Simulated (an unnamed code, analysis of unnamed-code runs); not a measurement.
## N_i (6-fold void) in AlN (P6_3mc), charge −3

How does the lattice of AlN (P6_3mc) respond to N_i (6-fold void) at charge −3, and which states lie at the filling edge? The model is a cell of 72 host atoms with 1 N put in.

Main program and level: unnamed code; plane-wave PAW DFT, PBE; relaxation and single points of a defect supercell at fixed charge in a uniform background.

**1. The starting structure**

The cell holds 73 atoms: 36 Al and 37 N. Cell: a = 9.389 Å, b = 9.389 Å, c = 10.035 Å, α = 90.0°, β = 90.0°, γ = 120.0°. It derives from AlN (space group P6_3mc). Nearest the centre at fractional (0.667, 0.667, 0.345): N73 at 0.00 Å, N67 at 2.04 Å, Al65 at 2.04 Å, Al41 at 2.04 Å, N43 at 2.04 Å, Al33 at 2.04 Å, N35 at 2.04 Å, N68 at 2.38 Å. The cell carries charge −3.

Structure file:

```xyz
73
Lattice="9.3893 0.0000 0.0000 -4.6946 8.1313 0.0000 0.0000 0.0000 10.0348" Properties=species:S:1:pos:R:3 pbc="T T T"
Al    1.5649    0.9035    2.5049
Al    0.0000    1.8070    5.0136
N     1.5649    0.9035    4.4192
N     0.0000    1.8070    1.9104
Al    1.5649    0.9035    7.5223
Al    0.0000    1.8070   10.0310
N     1.5649    0.9035    9.4366
N     0.0000    1.8070    6.9279
Al    0.0000    3.6139    2.5049
Al   -1.5649    4.5174    5.0136
N     0.0000    3.6139    4.4192
N    -1.5649    4.5174    1.9104
Al    0.0000    3.6139    7.5223
Al   -1.5649    4.5174   10.0310
N     0.0000    3.6139    9.4366
N    -1.5649    4.5174    6.9279
Al   -1.5649    6.3244    2.5049
Al   -3.1298    7.2279    5.0136
N    -1.5649    6.3244    4.4192
N    -3.1298    7.2279    1.9104
Al   -1.5649    6.3244    7.5223
Al   -3.1298    7.2279   10.0310
N    -1.5649    6.3244    9.4366
N    -3.1298    7.2279    6.9279
Al    4.6946    0.9035    2.5049
Al    3.1298    1.8070    5.0136
N     4.6946    0.9035    4.4192
N     3.1298    1.8070    1.9104
Al    4.6946    0.9035    7.5223
Al    3.1298    1.8070   10.0310
N     4.6946    0.9035    9.4366
N     3.1298    1.8070    6.9279
Al    3.1298    3.6139    2.5049
Al    1.5649    4.5174    5.0136
N     3.1298    3.6139    4.4192
N     1.5649    4.5174    1.9104
Al    3.1298    3.6139    7.5223
Al    1.5649    4.5174   10.0310
N     3.1298    3.6139    9.4366
N     1.5649    4.5174    6.9279
Al    1.5649    6.3244    2.5049
Al    0.0000    7.2279    5.0136
N     1.5649    6.3244    4.4192
N     0.0000    7.2279    1.9104
Al    1.5649    6.3244    7.5223
Al    0.0000    7.2279   10.0310
N     1.5649    6.3244    9.4366
N     0.0000    7.2279    6.9279
Al    7.8244    0.9035    2.5049
Al    6.2595    1.8070    5.0136
N     7.8244    0.9035    4.4192
N     6.2595    1.8070    1.9104
Al    7.8244    0.9035    7.5223
Al    6.2595    1.8070   10.0310
N     7.8244    0.9035    9.4366
N     6.2595    1.8070    6.9279
Al    6.2595    3.6139    2.5049
Al    4.6946    4.5174    5.0136
N     6.2595    3.6139    4.4192
N     4.6946    4.5174    1.9104
Al    6.2595    3.6139    7.5223
Al    4.6946    4.5174   10.0310
N     6.2595    3.6139    9.4366
N     4.6946    4.5174    6.9279
Al    4.6946    6.3244    2.5049
Al    3.1298    7.2279    5.0136
N     4.6946    6.3244    4.4192
N     3.1298    7.2279    1.9104
Al    4.6946    6.3244    7.5223
Al    3.1298    7.2279   10.0310
N     4.6946    6.3244    9.4366
N     3.1298    7.2279    6.9279
N     3.1298    5.4209    3.4620
```

Known beforehand: the electronic dielectric constant, (4.49, 4.49, 4.72), and the static one, (8.15, 8.15, 9.65), computed on the host (DFPT, PBEsol, on the r2SCAN cell), and a cell off the functional's own equilibrium shifts the ionic part.

The cell's shortest repeat is 9.4 Å.

**2. Relaxing the atoms, PBE**

Each atom starts 0.05 Å or so off its site in a random direction: a symmetric start keeps its symmetry, and would miss off-centre moves and Jahn–Teller distortions. Forces are taken at the zone centre alone. The cell holds 3 electrons more than the neutral one, with a uniform background that keeps it neutral on the whole.

File qm3.relax_smeared/input.yaml:

```yaml
crystal:
  lattice:
    - [3.12975696, 3.0e-08, 0.0]
    - [-1.5648785, 2.71044902, 0.0]
    - [0.0, 0.0, 5.0174033]
  atoms:
    - { symbol: Al, position: [0.66666667, 0.33333333, 0.49923537] }
    - { symbol: Al, position: [0.33333333, 0.66666667, 0.99923537] }
    - { symbol: "N", position: [0.66666667, 0.33333333, 0.88076463] }
    - { symbol: "N", position: [0.33333333, 0.66666667, 0.38076463] }
  supercell: [3, 3, 2]
  defects:
    - { interstitial: { symbol: "N", position: [0.666667, 0.666667, 0.345] } }
total_charge: -3
basis:
  ecutwfc: 420
  xc_grid: 2
hamiltonian:
  xc: pbe
  pseudopotentials: { kind: paw, paw: { folder: soft_1 } }
kpoints:
  mp_grid: { grid: [1, 1, 1] }
scf:
  occupations: { method: fermi_dirac, width: 0.01 }
  max_iter: 80
output:
  forces: true
  charged_corrections: { epsilon: [4.49, 4.49, 4.72], static_epsilon: [8.15, 8.15, 9.65] }
relax:
  f_tol: 0.01
  max_steps: 80
  random_displacement: { amplitude: 0.05, seed: 335 }
checkpoint:
  write: "../qm3.relax_smeared.run"
  compress: false
  write_wavefunctions: true
  write_every: 100000
```

Run with:

```sh
$ dft run input.yaml --threads 4 --pin off --max-ram 7536MiB --backend cpu --events-out ev --progress --plain --runs-dir out
```

Numbers of over 12 decimals in the logs are rounded to 6 here.

The log of the run:

```text
[... repeated set-up lines and file paths are left out, and long positions are rounded to six places ...]
Engine: dft, aarch64-unknown-linux-gnu
Pseudopotentials: kind: paw
Pseudopotential: Al, paw, valence charge 3, recommended cutoff 420 eV (normal), soft_1/Al.paw
Pseudopotential: N, paw, valence charge 5, recommended cutoff 420 eV (normal), soft_1/N.paw
Functional definition: PBE
  parameter kappa = 0.804
  parameter beta = 0.066725
  exchange = pbe_x(kappa = kappa, mu = beta*pi^2/3)
  correlation = pbe_c(beta = beta)
Crystal: 73 atoms, lattice volume = 766.132 Å³
Basis set: ecut = 420 eV, 14913 PW (Γ), exchange–correlation on 128×128×144 points (8 copies of the dense FFT grid, shifted against one another)
Bands: 221, of which v1, the nominal top of the filled ones, is band 148 counted from 1 (147 counted from 0)
Symmetry: 1 space group operations
k-points: 1
Non-local potential: Al, projectors of the file, l = 0: 2, l = 1: 2, l = 2: 1
Non-local potential: N, projectors of the file, l = 0: 2, l = 1: 2, l = 2: 1
PAW form: soft (Blöchl's): semilocal exchange-correlation on the pseudo side does not see the compensation charge
PAW one-centre angular grid: Al, 110 points (default); XC on 64 Gauss nodes
PAW one-centre angular grid: N, 110 points (default); XC on 64 Gauss nodes
Initial density: superposition of atomic densities (chi_scale 0.1, normalization cell, long waves kept (reshape's long-wave potential 0.19 eV rms))
Initial wavefunctions: pseudopotential atomic-orbital guess
Functional: x = pbe(κ = 0.804, μ = 0.219515), c = pbe(β = 0.066725)
SCF iter   1: F=—  HF=-33657.068683 eV  |F-HF|=—  |Δ(HF+E_count)|=         —  Δρ=1.29e-1  dr2=1.66e2  ethr=3.10e-3  ⟨swp⟩=6.0  Hψ=976  notcnv=0  defer=1
preconditioner: auto → Resta (q_TF=auto, 2.328 Å⁻¹)  ε∞=3.8  [insulator: Δε(μ)=0.631 eV  Ē_g=13.880 eV  σ=0.010 eV  W_gap=1.00  n_scr=162 (ndim 8)  ℏωp=23.1 eV  f_vac=0.000  D(μ)=0.00/eV (n_scr^D=0)  ε∞_Penn≈3.8]
SCF iter   2: F=—  HF=-33617.907006 eV  |F-HF|=—  |Δ(HF+E_count)|=    3.92e1  Δρ=5.30e-2  dr2=2.53e1  ethr=3.10e-3  ⟨swp⟩=3.0  Hψ=409  notcnv=0  defer=68
SCF iter   3: F=—  HF=-33612.534333 eV  |F-HF|=—  |Δ(HF+E_count)|=    5.37e0  Δρ=3.22e-2  dr2=1.12e1  ethr=3.10e-3  ⟨swp⟩=2.0  Hψ=373  notcnv=0  defer=68
SCF iter   4: F=—  HF=-33611.655285 eV  |F-HF|=—  |Δ(HF+E_count)|=   8.79e-1  Δρ=1.38e-2  dr2=2.45e0  ethr=3.10e-3  ⟨swp⟩=2.0  Hψ=259  notcnv=0  defer=68
SCF iter   5: F=—  HF=-33611.616829 eV  |F-HF|=—  |Δ(HF+E_count)|=   3.85e-2  Δρ=1.31e-2  dr2=2.84e0  ethr=8.28e-4  ⟨swp⟩=1.0  Hψ=255  notcnv=0  defer=68
SCF iter   6: F=—  HF=-33611.569420 eV  |F-HF|=—  |Δ(HF+E_count)|=   4.74e-2  Δρ=6.32e-3  dr2=2.27e-1  ethr=8.28e-4  ⟨swp⟩=1.0  Hψ=153  notcnv=0  defer=68
SCF iter   7: F=—  HF=-33611.579103 eV  |F-HF|=—  |Δ(HF+E_count)|=   9.68e-3  Δρ=9.22e-3  dr2=1.51e0  ethr=7.67e-5  ⟨swp⟩=2.0  Hψ=158  notcnv=0  defer=68
SCF iter   8: F=—  HF=-33611.565348 eV  |F-HF|=—  |Δ(HF+E_count)|=   1.38e-2  Δρ=5.74e-3  dr2=5.83e-1  ethr=7.67e-5  ⟨swp⟩=1.0  Hψ=153  notcnv=0  defer=68
SCF iter   9: F=—  HF=-33611.557061 eV  |F-HF|=—  |Δ(HF+E_count)|=   8.29e-3  Δρ=7.44e-4  dr2=4.55e-3  ethr=7.67e-5  ⟨swp⟩=2.0  Hψ=154  notcnv=0  defer=68
SCF iter  10: F=—  HF=-33611.557174 eV  |F-HF|=—  |Δ(HF+E_count)|=   1.13e-4  Δρ=1.30e-3  dr2=2.01e-2  ethr=1.54e-6  ⟨swp⟩=4.0  Hψ=259  notcnv=0  defer=68
SCF iter  11: F=—  HF=-33611.556961 eV  |F-HF|=—  |Δ(HF+E_count)|=   2.13e-4  Δρ=4.78e-4  dr2=3.00e-3  ethr=1.54e-6  ⟨swp⟩=1.0  Hψ=153  notcnv=0  defer=68
SCF iter  12: F=—  HF=-33611.556961 eV  |F-HF|=—  |Δ(HF+E_count)|=   3.56e-7  Δρ=3.82e-4  dr2=6.74e-4  ethr=1.01e-6  ⟨swp⟩=1.0  Hψ=153  notcnv=0  defer=68
SCF iter  13: F=—  HF=-33611.556833 eV  |F-HF|=—  |Δ(HF+E_count)|=   1.27e-4  Δρ=1.44e-4  dr2=1.59e-4  ethr=2.28e-7  ⟨swp⟩=1.0  Hψ=153  notcnv=0  defer=68
SCF iter  14: F=—  HF=-33611.556830 eV  |F-HF|=—  |Δ(HF+E_count)|=   3.31e-6  Δρ=5.15e-5  dr2=3.00e-5  ethr=5.39e-8  ⟨swp⟩=1.0  Hψ=153  notcnv=0  defer=68
SCF iter  15: F=—  HF=-33611.556829 eV  |F-HF|=—  |Δ(HF+E_count)|=   8.32e-7  Δρ=1.79e-5  dr2=5.26e-6  ethr=1.01e-8  ⟨swp⟩=2.0  Hψ=154  notcnv=0  defer=68
SCF iter  16: F=-33611.556829 eV  HF=-33611.556829 eV  |F-HF|=7.66e-8  |Δ(HF+E_count)|=   5.12e-8  Δρ=2.98e-6  dr2=9.27e-8  ethr=8.45e-10  ⟨swp⟩=3.0  Hψ=374  notcnv=0
SCF 1 converged in 16 iterations: F = -33611.556829 eV  dr2 = 9.27e-8
  greatest PAW one-centre occupation: 0.844 electrons in one spin orbital (limit 2), on the N atom at site 72 (counted from 0), in its partial waves of l = 0
relax step   1: F+E_penalty+E_count = -33611.55682897 eV  Δ(F+E_penalty+E_count) = +0.000e0 eV  max|allowed force component| = 3.741e0 eV/Å  Δτ_max = 0.0000 Å  (16 SCF iters, dr2 threshold 2.50e-6 eV, accepted)
[... the SCF cycles and remarks between the steps are left out from here to the last step ...]
relax step   2: F+E_penalty+E_count = -33616.21622748 eV  Δ(F+E_penalty+E_count) = -4.659e0 eV  max|allowed force component| = 4.923e0 eV/Å  Δτ_max = 0.1939 Å  (11 SCF iters, dr2 threshold 1.00e-4 eV, accepted)
relax step   3: F+E_penalty+E_count = -33619.41872754 eV  Δ(F+E_penalty+E_count) = -3.203e0 eV  max|allowed force component| = 2.769e0 eV/Å  Δτ_max = 0.2000 Å  (6 SCF iters, dr2 threshold 1.00e-4 eV, accepted)
relax step   4: F+E_penalty+E_count = -33619.97250064 eV  Δ(F+E_penalty+E_count) = -5.538e-1 eV  max|allowed force component| = 5.259e-1 eV/Å  Δτ_max = 0.1061 Å  (5 SCF iters, dr2 threshold 1.00e-4 eV, accepted)
relax step   5: F+E_penalty+E_count = -33620.01203933 eV  Δ(F+E_penalty+E_count) = -3.954e-2 eV  max|allowed force component| = 1.289e-1 eV/Å  Δτ_max = 0.0221 Å  (5 SCF iters, dr2 threshold 1.73e-5 eV, accepted)
relax step   6: F+E_penalty+E_count = -33620.01473346 eV  Δ(F+E_penalty+E_count) = -2.694e-3 eV  max|allowed force component| = 2.134e-2 eV/Å  Δτ_max = 0.0054 Å  (5 SCF iters, dr2 threshold 1.04e-6 eV, accepted)
SCF iter   1: F=—  HF=-33620.014055 eV  |F-HF|=—  |Δ(HF+E_count)|=         —  Δρ=8.07e-5  dr2=7.86e-5  ethr=2.82e-7  ⟨swp⟩=4.0  Hψ=513  notcnv=0  defer=69
SCF iter   2: F=—  HF=-33620.014902 eV  |F-HF|=—  |Δ(HF+E_count)|=   8.47e-4  Δρ=3.78e-5  dr2=2.05e-5  ethr=2.66e-8  ⟨swp⟩=3.0  Hψ=442  notcnv=0  defer=69
SCF iter   3: F=—  HF=-33620.014897 eV  |F-HF|=—  |Δ(HF+E_count)|=   4.76e-6  Δρ=1.80e-5  dr2=2.32e-6  ethr=6.93e-9  ⟨swp⟩=2.0  Hψ=263  notcnv=0  defer=69
SCF iter   4: F=—  HF=-33620.014897 eV  |F-HF|=—  |Δ(HF+E_count)|=   5.00e-7  Δρ=5.11e-6  dr2=2.62e-7  ethr=7.83e-10  ⟨swp⟩=2.0  Hψ=299  notcnv=0  defer=69
SCF iter   5: F=-33620.014897 eV  HF=-33620.014897 eV  |F-HF|=3.88e-8  |Δ(HF+E_count)|=   3.00e-8  Δρ=2.43e-6  dr2=4.93e-8  ethr=3.38e-11  ⟨swp⟩=4.0  Hψ=524  notcnv=0
SCF 7 converged in 5 iterations: F = -33620.014897 eV  dr2 = 4.93e-8
relax step   7: F+E_penalty+E_count = -33620.01489687 eV  Δ(F+E_penalty+E_count) = -1.634e-4 eV  max|allowed force component| = 2.414e-3 eV/Å  Δτ_max = 0.0009 Å  (5 SCF iters, accepted)
NSCF: frozen V_eff on 1 k-points
the band table was solved once a step of the walk had ended and its energy, with any forces and stress, was formed, with the checks that follow a solve (1131 applications of the Hamiltonian). They found nothing against the state; [...]
SCF converged after 5 iterations
Free energy (F): -33620.014897 eV
Harris-Foulkes:  -33620.014897 eV  (|F-HF|=3.88e-8)
Internal energy: -33620.014897 eV  (E = F + TS)
E sigma→0 (E₀):  -33620.014897 eV
Fermi energy:    9.868774 eV
--- Per-component energies (eV) ---
  E_band       = 584.538221
  E_kinetic    = 5820.784336
  E_local      = -7898.417497  (includes V_loc(G=0)·N_el)
  E_nonlocal   = 1638.897137
  E_hartree    = 2938.245294
  E_xc         = -3653.264145
  E_vxc        = -3963.611501  (∫ρ·V_xc dr)
  E_paw        = -21653.033687  (= ΣΔE_a)
  E_vpaw       = -889.636928  (= ΣTr[D̂ρ^β])
  E_aug_tail   = 0.032693  (compensation charges beyond the density's cutoff)
  E_ewald      = -10813.259028
  E_smearing   = -0.000000  (= −TS)
  E_closure    = 0.000000  (closes the sum)
  E_deformation_potential = -50.990665  (in the stress; not in F)
  Σ components = -33620.014897   (vs F -33620.014897, Δ=0.00e0)
--- Forces (eV/Å), atoms counted from 1 ---
  atom   1  Al    -0.00005157    -0.00017126     0.00129505
  atom   2  Al     0.00001776    -0.00039472    -0.00073367
  [... 30 atoms left out ...]
  atom  33  Al     0.00042370     0.00097594     0.00160081
  [... 1 atom left out ...]
  atom  35  N      0.00023086     0.00059855     0.00040103
  [... 5 atoms left out ...]
  atom  41  Al    -0.00163603     0.00035037     0.00093940
  [... 1 atom left out ...]
  atom  43  N      0.00170522    -0.00098578    -0.00098897
  [... 16 atoms left out ...]
  atom  60  N      0.00011242    -0.00000546    -0.00180266
  [... 4 atoms left out ...]
  atom  65  Al     0.00197145     0.00054429     0.00033185
  atom  66  Al    -0.00062565     0.00159450     0.00066466
  atom  67  N     -0.00195928    -0.00181684    -0.00178685
  atom  68  N      0.00020564    -0.00075489    -0.00084256
  [... 4 atoms left out ...]
  atom  73  N     -0.00120396     0.00204236    -0.00148591
  max |Σ_I F_I| component: 1.89e-5 eV/Å
--- Charged-cell corrections in eV (Makov–Payne, q = -3.000 e, ε = [8.150, 8.150, 9.650]) ---
  F (periodic)     = -33620.014897  (uncorrected; the corrections below are reported, never added to it)
  E_corr1          = +2.347105  (monopole, q²α_M/2ε̄L, of the cell on which ε is isotropic)
  F Makov-Payne    = -33617.667792  (F + E_corr1; no measured alignment; for a localised charge, not one spread in a band: unchecked)
  no potential alignment in this run, which stands beside a crystal: run the host's input off dft write-host-input, and read the two finished runs by dft place-levels (neither reads a slab, a wire or a sheet, whose cell leaves a vacuum)
--- Band table (eV) ---
  k-point 0: bands = ["-8.1182", "-7.3228", "-7.2054", "-6.9576", [... 213 left out ...] "17.7368", "17.7368", "17.8852", "17.9604"]
--- Relaxed structure (7 steps of the walk, 7 accepted, 0 SCFs on fresh bases) ---
  F+E_penalty+E_count = -33620.01489687 eV   max|allowed force component| = 2.414e-3 eV/Å
  atoms:
    - { symbol: Al, position: [0.223081, 0.109815, 0.250084] }
    - { symbol: Al, position: [0.111949, 0.220961, 0.495357] }
    [... 30 atoms left out ...]
    - { symbol: Al, position: [0.564524, 0.461999, 0.262921] }
    [... 1 atom left out ...]
    - { symbol: N, position: [0.538805, 0.410586, 0.457193] }
    [... 5 atoms left out ...]
    - { symbol: Al, position: [0.564556, 0.768353, 0.262929] }
    [... 1 atom left out ...]
    - { symbol: N, position: [0.538830, 0.794076, 0.457193] }
    [... 16 atoms left out ...]
    - { symbol: N, position: [0.782829, 0.550064, 0.179449] }
    [... 4 atoms left out ...]
    - { symbol: Al, position: [0.870870, 0.768362, 0.262932] }
    - { symbol: Al, position: [0.767853, 0.868642, 0.486332] }
    - { symbol: N, position: [0.922324, 0.794107, 0.457218] }
    - { symbol: N, position: [0.782838, 0.898623, 0.179453] }
    [... 4 atoms left out ...]
    - { symbol: N, position: [0.666667, 0.666232, 0.360529] }
```

Wall time 29 s (4 threads of Arm Neoverse V1, shared host); peak memory 0.84 GiB; 1.8 min of CPU time.

Step by step:

```csv
step,energy less that of the first step (eV),largest force component (eV/Å)
1,0.0000,3.7407
2,-4.6594,4.9232
3,-7.8619,2.7687
4,-8.4157,0.5259
5,-8.4552,0.1289
6,-8.4579,0.0213
7,-8.4581,0.0024
```

The atoms that moved most (Å, from the sites as typed, ahead of the random displacement, the mean shift of all atoms taken out):

```csv
atom,dx,dy,dz,length
N67,0.235,0.136,0.169,0.320
N35,0.000,-0.272,0.169,0.320
N43,-0.235,0.136,0.169,0.320
Al58,-0.140,0.081,-0.133,0.209
Al66,0.000,-0.161,-0.133,0.209
Al34,0.140,0.081,-0.133,0.209
Al41,0.127,-0.073,0.134,0.198
Al65,-0.127,-0.073,0.134,0.198
```

The largest force component ends at 0.0024 eV/Å, within the tolerance of 0.01 eV/Å. The energy fell by 8.46 eV, counted from the randomly displaced start.

Neighbours of N73 at the end:

```csv
atom,distance (Å)
Al65,1.928
Al41,1.928
Al33,1.928
Al58,2.074
Al66,2.074
Al34,2.074
N35,2.294
N67,2.294
N43,2.294
```

[end of part 1 of 2]

[Logs are printed without paths, hosts, clocks, repeated set-up lines and the standing remarks that a program may print on its own settings, such as how far it seeks lower states.]

[Hosts, paths, dates, database ids (printed as entryN), source tags and the programs' standing remarks are cut or masked in the printed files.]

[A defect's name tells the site on which it was built; relaxed atoms can leave that site.]

[For some hosts the program warned that the k-mesh of the response run may be too coarse for force constants and the static dielectric constant; such warnings are not shown here.]
